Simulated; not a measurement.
# Ni3Pt: parallel and opposed starts, part 2 of 2

Does Ni3Pt prefer parallel or opposed moments?

Plane-wave spin-polarised DFT; first run at PBE; each input names its own settings.

So far, largest site moment (μB): step 2 (order 1, typed as ferro +++) 0.702; step 3 (start 2: antiferro q=(0,0,1/2) +−+−+−) 0.213; step 4 (run 3 (antiferro q=(1/2,1/2,1/2) +−+−+−)) 0.219.

## Step 5: Start 4: antiferro q=(0,1/2,1/2) +−+−+−

Level of this step: PBE; plane-wave spin-polarised DFT, collinear, PAW, self-consistent single point; PAW set soft_1.

The cell is doubled to 8 atoms to hold this order.

This run holds the same structure in another cell (a 7.249 → 3.625 Å, b 5.126 → 7.249 Å, α 60.0 → 45.0°, β 45.0 → 90.0°, γ 45.0 → 90.0°).

input.yaml

```yaml
crystal:
  lattice:
    - [3.62456679, 0.0, 0.0]
    - [0.0, 7.24913358, 0.0]
    - [0.0, 3.62456679, 3.62456679]
  atoms:
    - { symbol: Ni, position: [0.5, 0.75, 0.5], spin: 1.0 }
    - { symbol: Ni, position: [0.5, 0.25, 0.5], spin: -1.0 }
    - { symbol: Ni, position: [0.0, 0.0, 0.5], spin: 1.0 }
    - { symbol: Ni, position: [0.0, 0.5, 0.5], spin: -1.0 }
    - { symbol: Ni, position: [0.5, 0.25, 0.0], spin: 1.0 }
    - { symbol: Ni, position: [0.5, 0.75, 0.0], spin: -1.0 }
    - { symbol: Pt, position: [0.0, 0.0, 0.0] }
    - { symbol: Pt, position: [0.0, 0.5, 0.0] }
magnetization:
  spin_polarized: true
kpoints:
  mp_grid: { grid: [8, 4, 8] }
hamiltonian:
  xc: pbe
  pseudopotentials: { kind: paw, paw: { folder: soft_1 } }
scf:
  occupations: { method: fermi_dirac, width: 0.05 }
  lower_state_search: "off"
checkpoint:
  write: ground.run
  compress: false
  write_wavefunctions: false
  write_every: 100000
```

Run with:

```bash
dft run input.yaml --threads 4 --pin off --max-ram 8192MiB --backend cpu --events-out ev --progress --plain --runs-dir out
```

Numbers of over 12 decimals in the logs are rounded to 6 here.

Log:

```text
[...]
Crystal: 8 atoms, lattice volume = 95.235 Å³
Basis set: ecut = 420 eV, 1877 PW (Γ)
Bands: 90, of which v1, the nominal top of the filled ones, is band 72 counted from 1 (71 counted from 0)
Symmetry: 4 space group operations
[...]
k-points: 65 of 256 (time reversal used)
[...]
Starting moments: Σ|m| = 6 μB on 6 of 8 sites
[...]
Free energy (F): -60088.096629 eV
[...]
Internal energy: -60087.911858 eV  (E = F + TS)
E sigma→0 (E₀):  -60088.004243 eV
Entropy (-TS):   -0.184771 eV (-23.096 meV/atom)
Fermi energy:    19.625475 eV
[...]
[key lines of the parts left out:]
SCF converged after 29 iterations
Magnetization: 0.0000 μB (72.0000 up, 72.0000 down)
```

Run time: 80 s. Hardware: 4 threads of Arm Neoverse N1, shared host; peak memory 0.87 GiB.

The run ends non-magnetic by the rule used here (no moment over 0.15 μB; the largest is 0.000), 29.5 meV an atom above the first run in free energy.

## Step 6: Order 5, typed as antiferro q=(0,0,1/2) +−−++−

This order needs a doubled cell of 8 atoms.

input.yaml, the sections that differ from step 5:

```yaml
crystal:
  lattice:
    - [3.62456679, 0.0, 0.0]
    - [0.0, 3.62456679, 0.0]
    - [0.0, 0.0, 7.24913358]
  atoms:
    - { symbol: Ni, position: [0.5, 0.0, 0.25], spin: 1.0 }
    - { symbol: Ni, position: [0.5, 0.0, 0.75], spin: -1.0 }
    - { symbol: Ni, position: [0.0, 0.5, 0.25], spin: -1.0 }
    - { symbol: Ni, position: [0.0, 0.5, 0.75], spin: 1.0 }
    - { symbol: Ni, position: [0.5, 0.5, 0.0], spin: 1.0 }
    - { symbol: Ni, position: [0.5, 0.5, 0.5], spin: -1.0 }
    - { symbol: Pt, position: [0.0, 0.0, 0.0] }
    - { symbol: Pt, position: [0.0, 0.0, 0.5] }
kpoints:
  mp_grid: { grid: [8, 8, 4] }
# magnetization, hamiltonian, scf, checkpoint: as in step 5
```

Log:

```text
[...]
Crystal: 8 atoms, lattice volume = 95.235 Å³
Basis set: ecut = 420 eV, 1841 PW (Γ)
Bands: 90, of which v1, the nominal top of the filled ones, is band 72 counted from 1 (71 counted from 0)
Symmetry: 8 space group operations
[...]
k-points: 45 of 256 (time reversal used)
[...]
Starting moments: Σ|m| = 6 μB on 6 of 8 sites
[...]
Free energy (F): -60088.096623 eV
[...]
Internal energy: -60087.911850 eV  (E = F + TS)
E sigma→0 (E₀):  -60088.004236 eV
Entropy (-TS):   -0.184773 eV (-23.097 meV/atom)
Fermi energy:    19.625491 eV
[...]
[key lines of the parts left out:]
SCF converged after 30 iterations
Magnetization: 0.0000 μB (72.0000 up, 72.0000 down)
```

Elapsed: 54 s, on 4 threads; peak memory 0.72 GiB; 3.5 min of CPU time.

The run ends non-magnetic by the rule used here (no moment over 0.15 μB; the largest is 0.000), 29.5 meV an atom above the first run in free energy.

## Step 7: Start 6: ferri ++−

input.yaml, the sections that differ from step 6:

```yaml
crystal:
  lattice:
    - [3.62456679, 0.0, 0.0]
    - [0.0, 3.62456679, 0.0]
    - [0.0, 0.0, 3.62456679]
  atoms:
    - { symbol: Ni, position: [0.5, 0.0, 0.5], spin: 1.0 }
    - { symbol: Ni, position: [0.0, 0.5, 0.5], spin: 1.0 }
    - { symbol: Ni, position: [0.5, 0.5, 0.0], spin: -1.0 }
    - { symbol: Pt, position: [0.0, 0.0, 0.0] }
kpoints:
  mp_grid: { grid: [8, 8, 8] }
# magnetization, hamiltonian, scf, checkpoint: as in step 6
```

Log:

```text
[...]
Crystal: 4 atoms, lattice volume = 47.618 Å³
Basis set: ecut = 420 eV, 925 PW (Γ)
Bands: 45, of which v1, the nominal top of the filled ones, is band 36 counted from 1 (35 counted from 0)
Symmetry: 16 space group operations
[...]
k-points: 75 of 512
[...]
Starting moments: Σ|m| = 3 μB on 3 of 4 sites
[...]
Absolute magnetization: 2.6042 μB (∫|ρ↑−ρ↓|, with the PAW one-centre terms)
[...]
Per-site moments (μB) at R_I (Å): [(0.701990, 1.057219), (0.701990, 1.057219), (0.701948, 1.057219), (0.342636, 1.057219)]
Free energy (F): -30044.166126 eV
[...]
Internal energy: -30044.113739 eV  (E = F + TS)
E sigma→0 (E₀):  -30044.139933 eV
Entropy (-TS):   -0.052387 eV (-13.097 meV/atom)
Fermi energy:    19.743049 eV
[...]
[key lines of the parts left out:]
SCF converged after 25 iterations
Magnetization: 2.3403 μB (37.1702 up, 34.8298 down)
```

It took 18 s on 4 threads; peak memory 0.49 GiB.

The run ends ferromagnetic, with moments up to 0.702 μB; some typed moments turned over.

## Step 8: Energies of the orders

Lowest of the starts tried; no proof of the ground state; «order kept» is no where a typed moment turned over or fell under 0.15 μB. Ranking, by row:

```tsv
typed order	final state	order kept	energy over the lowest (meV an atom)	energy (meV a magnetic atom)	largest moment (μB)	net moment (μB a cell)	atoms
ferro +++	ferromagnetic	yes	0	0	0.702	2.34	4
ferri ++-	ferromagnetic	no	0	0	0.702	2.34	4
antiferro q=(0,0,1/2) +-+-+-	antiferromagnetic	no	29.18	38.91	0.213	0	8
antiferro q=(1/2,1/2,1/2) +-+-+-	antiferromagnetic	yes	29.23	38.97	0.219	0	8
antiferro q=(0,1/2,1/2) +-+-+-	non-magnetic	no	29.45	39.27	0	0	8
antiferro q=(0,0,1/2) +--++-	non-magnetic	no	29.45	39.27	0	0	8
```

## Step 9: What came out

| Property | Result |
| --- | --- |
| lowest state found | ferromagnetic (typed ferro +++) |
| largest site moment in that state | 0.702 μB |
| net moment a cell in that state | 2.34 μB |
| next state | antiferromagnetic, 38.9 meV a magnetic atom higher |

**Reading.** Of the runs that finished, the ferromagnetic state from the start «ferro +++» lies lowest, with moments up to 0.702 μB, 39 meV a magnetic atom below the next, an antiferromagnetic state. 4 of 6 starts lost or turned typed moments, so their energies belong to the state reached, not the one typed. These are free energies at a smearing of 0.05 eV; extrapolated to zero width the step to the next state is 45.2 meV a magnetic atom.

To bear in mind: Only free energies at a smearing of 0.05 eV are compared; with states at the Fermi level the differences shift at zero width. Only 4 distinct collinear end states were compared; further patterns, canted and longer-period orders are not in the ranking. The cell is a computed entry of a database, at its computed volume; whether it is the phase that this substance takes at low temperature was not checked, so the results belong to this structure alone. The self-consistent state leaves out spin–orbit coupling, though moments sit on 4d or 5d atoms. The program's own search for lower states was off in the run that this rests on.

[Logs and program files are shortened in this print: banners, set-up blocks, solver, clock and traceback lines can be left out without a mark of their own.]

[Logs are printed without paths, hosts, clocks, repeated set-up lines and the standing remarks that a program may print on its own settings, such as how far it seeks lower states.]

[Hosts, paths, dates, database ids (printed as entryN), source tags and the programs' standing remarks are cut or masked in the printed files.]

[Where a cell is said to come from a database of computed structures, the database is the Materials Project.]
